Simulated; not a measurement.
# Optical spectrum of SnSeO (model structure), level by level, part 2 of 2

Aim: to see which settings the spectrum of SnSeO (model structure) depends on, and what each costs. The structure is a model built here, which may or may not match a known phase.

DFT, PBE, plane-wave PAW, default files, scalar-relativistic, independent-particle optical response without local fields.

So far. Step 4 (Functional PBEsol): The strongest peak goes from 4.34 to 4.29 eV, at about the same cost.

**6. Settings drawn wide (continued)**

The absorbance of the free sheet has structure finer than the step of the table below, so its rows give means over 0.25 eV, whole bins alone (the curve runs from 0.3 to 10 eV). Peaks (eV: height): base run 3.100: 4.38, 4.350: 17.5, 5.150: 16.8, 6.400: 15.7, 7.050: 13.9, 8.050: 9.75, 8.750: 10.4; settings drawn wide 3.100: 4.38, 4.350: 17.5, 5.150: 16.8, 6.400: 15.7, 7.050: 13.9, 8.050: 9.75, 8.750: 10.4.

The runs together. Absorbance of the free sheet against photon energy; means over each step:

```
photon energy (eV)  base run (%)  settings drawn wide (%)
              0.50          1.48                     1.48
              0.75         0.756                    0.756
              1.00         0.461                    0.461
              1.25         0.329                    0.329
              1.50         0.866                    0.866
              1.75          2.51                     2.51
              2.00          1.56                     1.56
              2.25          1.05                     1.05
              2.50          2.58                     2.58
              2.75          3.25                     3.25
              3.00          3.94                     3.94
              3.25          2.93                     2.93
              3.50          2.19                     2.19
              3.75          3.94                     3.94
              4.00          8.11                     8.11
              4.25          16.1                     16.1
              4.50          14.5                     14.5
              4.75          11.7                     11.7
              5.00          15.7                     15.7
              5.25          14.9                     14.9
              5.50          10.7                     10.7
              5.75          10.1                     10.1
              6.00          11.7                     11.7
              6.25          14.5                     14.5
              6.50          14.2                     14.2
              6.75          9.82                     9.82
              7.00          12.1                     12.1
              7.25          9.14                     9.14
              7.50          8.86                     8.86
              7.75          7.03                     7.03
              8.00          8.95                     8.95
              8.25          7.94                     7.94
              8.50          8.00                     8.00
              8.75          9.84                     9.84
              9.00          6.86                     6.86
              9.25          6.87                     6.87
              9.50          7.30                     7.30
              9.75          6.43                     6.43
```

The strongest peak stays at 4.34 eV, at about the same cost.

**7. Coarser mesh, 12×12×1**

A change of the response mesh tests the sum over the zone.

input.yaml reads:

```yaml
crystal:
  lattice:
    - [3.5472674053, 3.0e-09, 0.0]
    - [-1.7736337053, 3.0720236855, 0.0]
    - [0.0, 0.0, 29.2850772986]
  atoms:
    - { symbol: Sn, position: [0.3333333333, 0.6666666667, 0.3154385991] }
    - { symbol: Se, position: [0.0, 0.0, 0.3729704399] }
    - { symbol: O, position: [0.6666666667, 0.3333333333, 0.2843349438] }
  periodic: [true, true, false]
kpoints:
  mp_grid: { grid: [11, 11, 1] }
scf:
  occupations: { method: fermi_dirac, width: 0.05 }
hamiltonian:
  xc: pbe
  pseudopotentials: { kind: paw }
output:
  optics:
    e_range: [0, 10]
    de: 0.05
    sigma: 0.1
    drude_damping: 0.03
    nscf_kmesh: { grid: [12, 12, 1] }
    bands: { spectra_wanted_up_to: 10 }
```

Command:

```bash
dft run input.yaml --threads 4 --pin off --max-ram 8192MiB --backend cpu --events-out ev --progress --plain --runs-dir out
```

It took 25 s on 4 threads of Intel Xeon Platinum 8488C (Sapphire Rapids), shared host; peak memory 1.7 GiB.

This step gave:

* program's estimate of the k-sum error in Im epsilon: 0.14 %

The absorbance of the free sheet has structure finer than the step of the table below, so its rows give means over 0.25 eV, whole bins alone (the curve runs from 0.3 to 10 eV). Peaks (eV: height): base run 3.100: 4.38, 4.350: 17.5, 5.150: 16.8, 6.400: 15.7, 7.050: 13.9, 8.050: 9.75, 8.750: 10.4; coarser mesh, 12×12×1 3.100: 4.38, 4.350: 17.5, 5.150: 16.8, 6.400: 15.7, 7.050: 13.9, 8.050: 9.75, 8.750: 10.4.

The runs together. Absorbance of the free sheet against photon energy; means over each step:

```
photon energy (eV)  base run (%)  coarser mesh, 12×12×1 (%)
              0.50          1.48                       1.47
              0.75         0.756                      0.756
              1.00         0.461                      0.461
              1.25         0.329                      0.330
              1.50         0.866                      0.865
              1.75          2.51                       2.51
              2.00          1.56                       1.56
              2.25          1.05                       1.05
              2.50          2.58                       2.58
              2.75          3.25                       3.25
              3.00          3.94                       3.94
              3.25          2.93                       2.93
              3.50          2.19                       2.19
              3.75          3.94                       3.93
              4.00          8.11                       8.11
              4.25          16.1                       16.1
              4.50          14.5                       14.5
              4.75          11.7                       11.7
              5.00          15.7                       15.7
              5.25          14.9                       14.9
              5.50          10.7                       10.7
              5.75          10.1                       10.1
              6.00          11.7                       11.7
              6.25          14.5                       14.5
              6.50          14.2                       14.2
              6.75          9.82                       9.82
              7.00          12.1                       12.1
              7.25          9.14                       9.14
              7.50          8.86                       8.86
              7.75          7.03                       7.03
              8.00          8.95                       8.95
              8.25          7.94                       7.93
              8.50          8.00                       8.00
              8.75          9.84                       9.85
              9.00          6.86                       6.86
              9.25          6.87                       6.87
              9.50          7.30                       7.30
              9.75          6.43                       6.43
```

The strongest peak stays at 4.34 eV, in 44 % of the base run's time.

**8. The ladder**

Missteps, static runs and runs along another axis are left out of this table.

Times are for 4 threads of Intel Xeon Platinum 8488C (Sapphire Rapids), shared host. The runs compared:

```
no.                    run  strongest absorbance peak (eV)  time  memory (GiB)
  1               spectrum                           4.339  57 s           2.3
  2      functional PBEsol                           4.286  58 s           2.2
  3    settings drawn wide                           4.339  60 s           2.2
  4  coarser mesh, 12×12×1                           4.339  25 s           1.7
```

**9. What came out**

| Item | Value |
| --- | --- |
| strongest absorbance peak | 4.34 eV |
| peak absorbance | 17.5 % |

In the base run the highest peak of the absorbance, the carriers’ rise at the lowest energies apart, is 17.5 % of normally incident light, at 4.34 eV (E ∥ x, up to 10 eV). The carriers' damping of 0.03 eV is typed, not computed; it shapes the response at the lowest energies. Spin-orbit coupling is left out although heavy atoms are present. In the base run the cell is 29.3 Å high, and the in-plane polarisability is (ε − 1) times that height over 4π; a run in another cell uses its own height. Bands touch or overlap by little at this level, so the carriers are few and their weight hangs on smearing, mesh and functional. The Fermi-Dirac width of 0.05 eV acts as an electron temperature of 580 K in the carriers' term.

[Logs are printed without paths, hosts, clocks, repeated set-up lines and the standing remarks that a program may print on its own settings, such as how far it seeks lower states.]

[Hosts, paths, dates, database ids (printed as entryN), source tags and the programs' standing remarks are cut or masked in the printed files.]
